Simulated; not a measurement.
## Ga2O3 (R-3c): In_Ga, q = −1

One charge state (−1) of a substitutional impurity in Ga2O3 (R-3c), run in a cell of 80 host atoms with 1 Ga taken out and 1 In put in.

Calculated with an electronic-structure code; plane-wave PAW DFT, PBEsol; relaxation and single points of a defect supercell at fixed charge in a uniform background.

### Step 1. The structure

The cell holds 80 atoms: 31 Ga, 48 O and 1 In. Its edges and angles: a = 10.664 Å, b = 10.664 Å, c = 10.664 Å, α = 55.9°, β = 55.9°, γ = 55.9°. It derives from Ga2O3 (space group R-3c). Nearest the centre at fractional (0.572, 0.572, 0.572): In73 at 0.00 Å, O35 at 1.93 Å, O66 at 1.93 Å, O57 at 1.93 Å, O68 at 2.08 Å, O60 at 2.08 Å, O39 at 2.08 Å, Ga74 at 2.84 Å. The cell carries charge −1.

As a file:

```xyz
80
Lattice="5.0005 2.8870 8.9651 -5.0005 2.8870 8.9651 0.0000 -5.7741 8.9651" Properties=species:S:1:pos:R:3 pbc="T T T"
Ga    0.0000    0.0000   11.5073
Ga    0.0000    0.0000    8.6642
Ga    0.0000    0.0000    1.9403
Ga    0.0000    0.0000    4.7835
O     0.7571    1.5757    5.6032
O     0.9861   -1.4435    5.6032
O    -1.7432   -0.1322    5.6032
O    -0.7571   -1.5757    7.8445
O     1.7432    0.1322    7.8445
O    -0.9861    1.4435    7.8445
Ga    0.0000   -2.8870   15.9899
Ga    0.0000   -2.8870   13.1467
Ga    0.0000   -2.8870    6.4229
Ga    0.0000   -2.8870    9.2661
O     0.7571   -1.3113   10.0857
O     0.9861   -4.3306   10.0857
O    -1.7432   -3.0192   10.0857
O    -0.7571   -4.4628   12.3270
O     1.7432   -2.7548   12.3270
O    -0.9861   -1.4435   12.3270
Ga   -2.5002    1.4435   15.9899
Ga   -2.5002    1.4435   13.1467
Ga   -2.5002    1.4435    6.4229
Ga   -2.5002    1.4435    9.2661
O    -1.7432    3.0192   10.0857
O    -1.5142    0.0000   10.0857
O    -4.2434    1.3113   10.0857
O    -3.2573   -0.1322   12.3270
O    -0.7571    1.5757   12.3270
O    -3.4863    2.8870   12.3270
Ga   -2.5002   -1.4435   20.4724
Ga   -2.5002   -1.4435   17.6293
Ga   -2.5002   -1.4435   10.9054
Ga   -2.5002   -1.4435   13.7486
O    -1.7432    0.1322   14.5683
O    -1.5142   -2.8870   14.5683
O    -4.2434   -1.5757   14.5683
O    -3.2573   -3.0192   16.8096
O    -0.7571   -1.3113   16.8096
O    -3.4863    0.0000   16.8096
Ga    2.5002    1.4435   15.9899
Ga    2.5002    1.4435   13.1467
Ga    2.5002    1.4435    6.4229
Ga    2.5002    1.4435    9.2661
O     3.2573    3.0192   10.0857
O     3.4863    0.0000   10.0857
O     0.7571    1.3113   10.0857
O     1.7432   -0.1322   12.3270
O     4.2434    1.5757   12.3270
O     1.5142    2.8870   12.3270
Ga    2.5002   -1.4435   20.4724
Ga    2.5002   -1.4435   17.6293
Ga    2.5002   -1.4435   10.9054
Ga    2.5002   -1.4435   13.7486
O     3.2573    0.1322   14.5683
O     3.4863   -2.8870   14.5683
O     0.7571   -1.5757   14.5683
O     1.7432   -3.0192   16.8096
O     4.2434   -1.3113   16.8096
O     1.5142    0.0000   16.8096
Ga    0.0000    2.8870   20.4724
Ga    0.0000    2.8870   17.6293
Ga    0.0000    2.8870   10.9054
Ga    0.0000    2.8870   13.7486
O     0.7571    4.4628   14.5683
O     0.9861    1.4435   14.5683
O    -1.7432    2.7548   14.5683
O    -0.7571    1.3113   16.8096
O     1.7432    3.0192   16.8096
O    -0.9861    4.3306   16.8096
Ga    0.0000    0.0000   24.9550
Ga    0.0000    0.0000   22.1118
In    0.0000    0.0000   15.3880
Ga    0.0000    0.0000   18.2312
O     0.7571    1.5757   19.0508
O     0.9861   -1.4435   19.0508
O    -1.7432   -0.1322   19.0508
O    -0.7571   -1.5757   21.2921
O     1.7432    0.1322   21.2921
O    -0.9861    1.4435   21.2921
```

Screening for the image-charge correction: ε∞ = (4.48, 4.48, 4.35), ε0 = (13.06, 13.06, 18.86), from a response run on this crystal (DFPT, PBEsol) at that run's own cell.

The cell's shortest repeat is 10.0 Å.

Spin is on, and the cell's moment is fixed at 1 μB.

### Step 2. Geometry, PBEsol

Each atom starts 0.05 Å or so off its site in a random direction: a symmetric start keeps its symmetry, and would miss off-centre moves and Jahn–Teller distortions. Forces are taken at one point at (¼, ¼, ¼). The cell holds 1 electron more than the neutral one, with a uniform background that keeps it neutral on the whole. The electron count is odd, so at least one spin is unpaired; this run locks the moment at 1 μB.

The input, qm1_M1.relax/input.yaml:

```yaml
crystal:
  lattice:
    - [2.50024695, 1.44351827, 4.48255119]
    - [-2.50024695, 1.44351827, 4.48255119]
    - [0.0, -2.88703649, 4.48255121]
  atoms:
    - { symbol: Ga, position: [0.85571286, 0.85571286, 0.85571286] }
    - { symbol: Ga, position: [0.64428714, 0.64428714, 0.64428714] }
    - { symbol: Ga, position: [0.14428714, 0.14428714, 0.14428714] }
    - { symbol: Ga, position: [0.35571286, 0.35571286, 0.35571286] }
    - { symbol: O, position: [0.75, 0.44719662, 0.05280338] }
    - { symbol: O, position: [0.44719662, 0.05280338, 0.75] }
    - { symbol: O, position: [0.05280338, 0.75, 0.44719662] }
    - { symbol: O, position: [0.25, 0.55280338, 0.94719662] }
    - { symbol: O, position: [0.94719662, 0.25, 0.55280338] }
    - { symbol: O, position: [0.55280338, 0.94719662, 0.25] }
  supercell: [2, 2, 2]
  defects: [{ substitution: { at: 72, symbol: In } }]
total_charge: -1
basis:
  ecutwfc: 420
  xc_grid: 2
hamiltonian:
  xc: pbesol
kpoints:
  mp_grid: { grid: [1, 1, 1], shift: [0.25, 0.25, 0.25] }
magnetization:
  spin_polarized: true
  initial_magnetization: 1
  spin_locking: { lock_magnetization: hard }
scf:
  occupations: { method: fixed }
  max_iter: 80
output:
  forces: true
  charged_corrections:
    epsilon: [4.48, 4.48, 4.35]
    static_epsilon: [13.06, 13.06, 18.86]
relax:
  f_tol: 0.02
  max_steps: 80
  random_displacement: { amplitude: 0.05, seed: 1023 }
checkpoint:
  write: "../qm1_M1.relax.run"
  compress: false
  write_wavefunctions: true
  write_every: 100000
```

The run is started by

```bash
> dft run input.yaml --threads 8 --pin off --max-ram 22609MiB --backend cpu --events-out ev --progress --plain --runs-dir out
```

Numbers of over 12 decimals in the logs are rounded to 6 here.

What it wrote:

```text
[... repeated set-up lines and file paths are left out, and long positions are rounded to six places ...]
Engine: dft, aarch64-unknown-linux-gnu
Pseudopotentials: kind: paw
Pseudopotential: Ga, paw, valence charge 13, recommended cutoff 420 eV (normal), Ga.paw
Pseudopotential: O, paw, valence charge 6, recommended cutoff 420 eV (normal), O.paw
Pseudopotential: In, paw, valence charge 13, recommended cutoff 420 eV (normal), In.paw
Functional definition: PBEsol
  exchange = pbesol_x
  correlation = pbesol_c
Crystal: 80 atoms, lattice volume = 776.554 Å³
Basis set: ecut = 420 eV, 15215 PW (Γ), exchange–correlation on 144×144×144 points (8 copies of the dense FFT grid, shifted against one another)
Bands: 433, of which v1, the nominal top of the filled ones, is band 353 counted from 1 (352 counted from 0)
Symmetry: 1 space group operations
k-points: 1
Non-local potential: Ga, projectors of the file, l = 0: 2, l = 1: 2, l = 2: 3, l = 3: 1
Non-local potential: O, projectors of the file, l = 0: 2, l = 1: 2, l = 2: 1
Non-local potential: In, projectors of the file, l = 0: 2, l = 1: 2, l = 2: 2, l = 3: 2
PAW form: soft (Blöchl's): semilocal exchange-correlation on the pseudo side does not see the compensation charge
PAW frozen core: Ga, regenerated for the run's functional, and the local potential with it (the file was generated under x = pbe(κ = 0.804, μ = 0.219515), c = pbe(β = 0.066725))
PAW frozen core: O, regenerated for the run's functional, and the local potential with it (the file was generated under x = pbe(κ = 0.804, μ = 0.219515), c = pbe(β = 0.066725))
PAW frozen core: In, regenerated for the run's functional, and the local potential with it (the file was generated under x = pbe(κ = 0.804, μ = 0.219515), c = pbe(β = 0.066725))
PAW one-centre angular grid: Ga, 590 points (default); XC on 64 Gauss nodes
PAW one-centre angular grid: O, 110 points (default); XC on 64 Gauss nodes
PAW one-centre angular grid: In, 590 points (default); XC on 64 Gauss nodes
Initial density: superposition of atomic densities (chi_scale 0.1, normalization cell, long waves kept (reshape's long-wave potential 0.08 eV rms))
Starting moments: Σ|m| = 1 μB on 80 of 80 sites
Initial wavefunctions: pseudopotential atomic-orbital guess
Functional: x = pbesol(κ = 0.804, μ = 0.123457), c = pbesol(β = 0.046)
SCF iter   1: F=—  HF=-148512.090435 eV  |F-HF|=—  |Δ(HF+E_count)|=         —  Δρ=5.26e-2 (↑4.97e-2 ↓5.26e-2)  dr2=3.59e1  dr2_m=1.79e-2  M=1.000 μB ∫|m|=1.073 μB  β_m=0.30  ethr=3.10e-3  ⟨swp⟩=5.0  Hψ=2410  notcnv=0  defer=154
preconditioner: auto → Resta (q_TF=auto, 2.685 Å⁻¹)  ε∞=4.5  [insulator: Δε(μ)=1.777 eV  Ē_g=18.967 eV  n_scr=276 (ndim 8)  ℏωp=35.4 eV  f_vac=0.000  ε∞_Penn≈4.5]
spin=Collinear: Resta preconditioning applied to the charge; magnetization (m = ρ↑ − ρ↓) channel mixes plain (no charge-response kernel on spin).
SCF iter   2: F=—  HF=-148505.054375 eV  |F-HF|=—  |Δ(HF+E_count)|=    7.04e0  Δρ=3.51e-2 (↑3.30e-2 ↓3.51e-2)  dr2=1.58e1  dr2_m=9.21e-3  M=1.000 μB ∫|m|=1.081 μB  β_m=0.57  ethr=3.10e-3  ⟨swp⟩=3.0  Hψ=1292  notcnv=0  defer=155
SCF iter   3: F=—  HF=-148499.505916 eV  |F-HF|=—  |Δ(HF+E_count)|=    5.55e0  Δρ=7.32e-3 (↑6.99e-3 ↓7.32e-3)  dr2=9.59e-1  dr2_m=3.27e-4  M=1.000 μB ∫|m|=1.105 μB  β_m=0.58  ethr=2.25e-3  ⟨swp⟩=2.5  Hψ=1024  notcnv=0  defer=156
SCF iter   4: F=—  HF=-148499.269648 eV  |F-HF|=—  |Δ(HF+E_count)|=   2.36e-1  Δρ=1.93e-3 (↑1.93e-3 ↓1.93e-3)  dr2=1.08e-1  dr2_m=1.60e-5  M=1.000 μB ∫|m|=1.113 μB  β_m=0.70  ethr=1.36e-4  ⟨swp⟩=2.0  Hψ=1556  notcnv=0  defer=156
SCF iter   5: F=—  HF=-148499.319177 eV  |F-HF|=—  |Δ(HF+E_count)|=   4.95e-2  Δρ=1.05e-3 (↑1.05e-3 ↓1.03e-3)  dr2=2.69e-2  dr2_m=2.14e-6  M=1.000 μB ∫|m|=1.115 μB  β_m=0.82  ethr=1.53e-5  ⟨swp⟩=2.5  Hψ=1416  notcnv=0  defer=157
SCF iter   6: F=—  HF=-148499.327160 eV  |F-HF|=—  |Δ(HF+E_count)|=   7.98e-3  Δρ=1.65e-4 (↑1.63e-4 ↓1.65e-4)  dr2=8.40e-4  dr2_m=3.89e-8  M=1.000 μB ∫|m|=1.116 μB  β_m=0.89  ethr=3.81e-6  ⟨swp⟩=2.0  Hψ=1326  notcnv=0  defer=157
SCF iter   7: F=—  HF=-148499.327148 eV  |F-HF|=—  |Δ(HF+E_count)|=   1.18e-5  Δρ=8.98e-5 (↑8.96e-5 ↓8.98e-5)  dr2=2.17e-4  dr2_m=8.11e-9  M=1.000 μB ∫|m|=1.116 μB  β_m=0.88  ethr=1.19e-7  ⟨swp⟩=2.0  Hψ=1454  notcnv=0  defer=153
SCF iter   8: F=—  HF=-148499.327187 eV  |F-HF|=—  |Δ(HF+E_count)|=   3.83e-5  Δρ=6.35e-5 (↑6.34e-5 ↓6.35e-5)  dr2=1.01e-4  dr2_m=2.49e-9  M=1.000 μB ∫|m|=1.115 μB  β_m=0.75  ethr=3.08e-8  ⟨swp⟩=2.0  Hψ=1419  notcnv=0  defer=153
SCF iter   9: F=-148499.327171 eV  HF=-148499.327170 eV  |F-HF|=1.45e-6  |Δ(HF+E_count)|=   1.69e-5  Δρ=9.92e-6 (↑9.87e-6 ↓9.92e-6)  dr2=3.10e-6  dr2_m=4.22e-10  M=1.000 μB ∫|m|=1.115 μB  ethr=1.42e-9  ⟨swp⟩=2.0  Hψ=2790  notcnv=0
SCF 1 converged in 9 iterations: F = -148499.327171 eV  dr2 = 3.10e-6
  greatest PAW one-centre occupation: 0.998 electrons in one spin orbital (limit 2), on the Ga atom at site 60 (counted from 0), in its partial waves of l = 2
relax step   1: F+E_penalty+E_count = -148499.32717133 eV  Δ(F+E_penalty+E_count) = +0.000e0 eV  max|allowed force component| = 3.685e0 eV/Å  Δτ_max = 0.0000 Å  (9 SCF iters, dr2 threshold 1.00e-5 eV, accepted)
[... the SCF cycles and remarks between the steps are left out from here to the last step ...]
relax step   2: F+E_penalty+E_count = -148501.46037633 eV  Δ(F+E_penalty+E_count) = -2.133e0 eV  max|allowed force component| = 8.471e-1 eV/Å  Δτ_max = 0.1341 Å  (6 SCF iters, dr2 threshold 1.00e-4 eV, accepted)
relax step   3: F+E_penalty+E_count = -148502.08891728 eV  Δ(F+E_penalty+E_count) = -6.285e-1 eV  max|allowed force component| = 1.751e-1 eV/Å  Δτ_max = 0.0750 Å  (6 SCF iters, dr2 threshold 4.48e-5 eV, accepted)
relax step   4: F+E_penalty+E_count = -148502.09830026 eV  Δ(F+E_penalty+E_count) = -9.383e-3 eV  max|allowed force component| = 2.253e-2 eV/Å  Δτ_max = 0.0128 Å  (6 SCF iters, dr2 threshold 1.92e-6 eV, accepted)
SCF iter   1: F=—  HF=-148502.099435 eV  |F-HF|=—  |Δ(HF+E_count)|=         —  Δρ=1.58e-4 (↑1.49e-4 ↓1.58e-4)  dr2=2.49e-4  dr2_m=2.88e-7  M=1.000 μB ∫|m|=1.115 μB  β_m=0.30  ethr=3.68e-7  ⟨swp⟩=4.0  Hψ=1945  notcnv=0  defer=157
SCF iter   2: F=—  HF=-148502.099381 eV  |F-HF|=—  |Δ(HF+E_count)|=   5.36e-5  Δρ=1.09e-4 (↑1.03e-4 ↓1.09e-4)  dr2=1.17e-4  dr2_m=1.48e-7  M=1.000 μB ∫|m|=1.115 μB  β_m=0.61  ethr=3.53e-8  ⟨swp⟩=1.0  Hψ=942  notcnv=0  defer=150
SCF iter   3: F=—  HF=-148502.099353 eV  |F-HF|=—  |Δ(HF+E_count)|=   2.78e-5  Δρ=1.00e-5 (↑9.80e-6 ↓1.00e-5)  dr2=2.66e-6  dr2_m=2.07e-9  M=1.000 μB ∫|m|=1.115 μB  β_m=0.68  ethr=1.67e-8  ⟨swp⟩=2.0  Hψ=1233  notcnv=0  defer=150
SCF iter   4: F=—  HF=-148502.098557 eV  |F-HF|=—  |Δ(HF+E_count)|=   7.97e-4  Δρ=5.10e-6 (↑5.03e-6 ↓5.10e-6)  dr2=7.96e-7  dr2_m=4.70e-10  M=1.000 μB ∫|m|=1.115 μB  β_m=0.76  ethr=3.78e-10  ⟨swp⟩=2.0  Hψ=1407  notcnv=0  defer=150
SCF iter   5: F=—  HF=-148502.098557 eV  |F-HF|=—  |Δ(HF+E_count)|=   2.74e-8  Δρ=1.95e-6 (↑1.90e-6 ↓1.95e-6)  dr2=1.30e-7  dr2_m=8.21e-11  M=1.000 μB ∫|m|=1.115 μB  β_m=0.76  ethr=1.13e-10  ⟨swp⟩=2.0  Hψ=1009  notcnv=0  defer=150
SCF iter   6: F=-148502.098557 eV  HF=-148502.098557 eV  |F-HF|=9.55e-9  |Δ(HF+E_count)|=   1.21e-8  Δρ=7.43e-7 (↑7.35e-7 ↓7.43e-7)  dr2=1.63e-8  dr2_m=5.85e-12  M=1.000 μB ∫|m|=1.115 μB  ethr=1.42e-11  ⟨swp⟩=3.0  Hψ=2248  notcnv=0
SCF 5 converged in 6 iterations: F = -148502.098557 eV  dr2 = 1.63e-8
relax step   5: F+E_penalty+E_count = -148502.09855651 eV  Δ(F+E_penalty+E_count) = -2.563e-4 eV  max|allowed force component| = 1.682e-3 eV/Å  Δτ_max = 0.0024 Å  (6 SCF iters, accepted)
NSCF: frozen V_eff on 1 k-points
the band table was solved once a step of the walk had ended and its energy, with any forces and stress, was formed, with the checks that follow a solve (3349 applications of the Hamiltonian). They found nothing against the state; [...]
SCF converged after 6 iterations
Stability checked in part: among states of this total moment the steps that led to this state did not find it unstable. No probe was made; neither looks for a lower state of another moment (fixed_total_moment; see scf.lower_state_search)
Magnetization: 1.0000 μB (353.0000 up, 352.0000 down)
Absolute magnetization: 1.0231 μB (∫|ρ↑−ρ↓|, with the PAW one-centre terms)
Spin contamination: 0.0000 ħ² per cell (⟨S²⟩ above its minimum at these occupations)
Per-site moments (μB) at R_I (Å): [(0.00582878, 0.796333), (0.00544711, 0.793771), (0.00566812, 0.794618), [... 77 left out ...]
Free energy (F): -148502.098557 eV
Harris-Foulkes:  -148502.098557 eV  (|F-HF|=9.55e-9)
Internal energy: -148502.098557 eV  (E = F + TS)
E sigma→0 (E₀):  -148502.098557 eV
Fermi energy:    12.271988 (↑ 12.271988, ↓ 9.083658) eV
--- Per-component energies (eV) ---
  E_band       = 77.576003
  E_kinetic    = 12318.760811
  E_local      = -67403.638874  (includes V_loc(G=0)·N_el)
  E_nonlocal   = 16169.865898
  E_hartree    = 30331.289937
  E_xc         = -5810.431858
  E_vxc        = -6372.931458  (∫ρ·V_xc dr)
  E_paw        = -72148.497718  (= ΣΔE_a)
  E_vpaw       = -15297.174286  (= ΣTr[D̂ρ^β])
  E_aug_tail   = 0.116015  (compensation charges beyond the density's cutoff)
  E_ewald      = -61988.244803
  E_core_change = 28.682035  (= ΣΔE_core)
  E_smearing   = -0.000000  (= −TS)
  E_closure    = 0.000000  (closes the sum)
  E_deformation_potential = -18.691866  (in the stress; not in F)
  Σ components = -148502.098557   (vs F -148502.098557, Δ=0.00e0)
--- Forces (eV/Å), atoms counted from 1 ---
  atom   1  Ga    -0.00025561    -0.00040255     0.00071643
  atom   2  Ga    -0.00019464     0.00023287    -0.00036395
  [... 8 atoms left out ...]
  atom  11  Ga    -0.00020581    -0.00082242     0.00021762
  [... 9 atoms left out ...]
  atom  21  Ga    -0.00032440     0.00061473     0.00043865
  [... 13 atoms left out ...]
  atom  35  O     -0.00109687     0.00007660    -0.00026412
  [... 3 atoms left out ...]
  atom  39  O      0.00032274     0.00040180    -0.00079669
  [... 17 atoms left out ...]
  atom  57  O     -0.00057839    -0.00041631     0.00037344
  [... 2 atoms left out ...]
  atom  60  O     -0.00051490    -0.00048550    -0.00061564
  [... 5 atoms left out ...]
  atom  66  O      0.00115230     0.00037745    -0.00018853
  [... 1 atom left out ...]
  atom  68  O     -0.00012051    -0.00073927    -0.00064202
  [... 4 atoms left out ...]
  atom  73  In    -0.00009897     0.00042363    -0.00048522
  atom  74  Ga    -0.00011172    -0.00011868     0.00101814
  [... 6 atoms left out ...]
  max |Σ_I F_I| component: 3.84e-5 eV/Å
--- Charged-cell corrections in eV (Makov–Payne, q = -1.000 e, ε = [13.060, 13.060, 18.860]) ---
  F (periodic)     = -148502.098557  (uncorrected; the corrections below are reported, never added to it)
  E_corr1          = +0.153107  (monopole, q²α_M/2ε̄L, of the cell on which ε is isotropic)
  F Makov-Payne    = -148501.945450  (F + E_corr1; no measured alignment; for a localised charge, not one spread in a band: unchecked)
  no potential alignment in this run, which stands beside a crystal: run the host's input off dft write-host-input, and read the two finished runs by dft place-levels (neither reads a slab, a wire or a sheet, whose cell leaves a vacuum)
--- Band table (eV) ---
  k-point 0 ↑: bands = ["-9.7549", "-9.2878", "-8.9583", "-8.9496", [... 425 left out ...] "20.8283", "20.8608", "20.8696", "21.1219"]
  k-point 0 ↓: bands = ["-9.7394", "-9.2725", "-8.9435", "-8.9350", [... 425 left out ...] "20.8577", "20.8906", "20.8986", "21.1529"]
--- Relaxed structure (5 steps of the walk, 5 accepted, 0 SCFs on fresh bases) ---
  F+E_penalty+E_count = -148502.09855651 eV   max|allowed force component| = 1.682e-3 eV/Å
  atoms:
    - { symbol: Ga, position: [0.427861, 0.428288, 0.428144] }
    - { symbol: Ga, position: [0.322540, 0.322960, 0.322845] }
    [... 8 atoms left out ...]
    - { symbol: Ga, position: [0.426329, 0.425007, 0.933700] }
    [... 9 atoms left out ...]
    - { symbol: Ga, position: [0.424581, 0.933819, 0.426630] }
    [... 13 atoms left out ...]
    - { symbol: O, position: [0.357859, 0.738438, 0.524635] }
    [... 3 atoms left out ...]
    - { symbol: O, position: [0.472101, 0.623167, 0.785758] }
    [... 17 atoms left out ...]
    - { symbol: O, position: [0.524347, 0.358264, 0.738314] }
    [... 2 atoms left out ...]
    - { symbol: O, position: [0.785464, 0.472528, 0.623031] }
    [... 5 atoms left out ...]
    - { symbol: O, position: [0.738003, 0.524770, 0.358148] }
    [... 1 atom left out ...]
    - { symbol: O, position: [0.622752, 0.785881, 0.472391] }
    [... 4 atoms left out ...]
    - { symbol: In, position: [0.568759, 0.569174, 0.569063] }
    - { symbol: Ga, position: [0.677957, 0.678381, 0.678235] }
    [... 6 atoms left out ...]
```

The job ended after 2.1 min (8 threads of Arm Neoverse V2, shared host; peak memory 4.1 GiB; 15 min of CPU time).

The steps of the relaxation:

```tsv
step	energy less that of the first step (eV)	largest force component (eV/Å)
1	0.0000	3.6849
2	-2.1332	0.8471
3	-2.7617	0.1751
4	-2.7711	0.0225
5	-2.7714	0.0017
```

The atoms that moved most (Å, from the sites as typed, ahead of the random displacement, the mean shift of all atoms taken out):

```tsv
atom	dx	dy	dz	length
O57	0.076	-0.139	-0.038	0.163
O66	0.082	0.135	-0.038	0.162
O35	-0.158	0.004	-0.038	0.162
In73	0.000	0.000	-0.086	0.086
O60	0.053	0.035	0.052	0.082
O39	0.004	-0.063	0.052	0.082
O68	-0.057	0.028	0.052	0.082
Ga54	0.043	-0.012	-0.025	0.051
```

The largest force component ends at 0.0017 eV/Å, within the tolerance of 0.02 eV/Å. The energy fell by 2.77 eV, counted from the randomly displaced start.

Neighbours of In73 at the end:

```tsv
atom	distance (Å)
O66	2.056
O57	2.056
O35	2.056
O60	2.211
O39	2.211
O68	2.212
Ga74	2.937
Ga11	3.015
Ga41	3.015
Ga21	3.015
```

(Part 1 of 2 ends here.)

[Logs are printed without paths, hosts, clocks, repeated set-up lines and the standing remarks that a program may print on its own settings, such as how far it seeks lower states.]

[Hosts, paths, dates, database ids (printed as entryN), source tags and the programs' standing remarks are cut or masked in the printed files.]

[A defect's name tells the site on which it was built; relaxed atoms can leave that site.]

[For some hosts the program warned that the k-mesh of the response run may be too coarse for force constants and the static dielectric constant; such warnings are not shown here.]
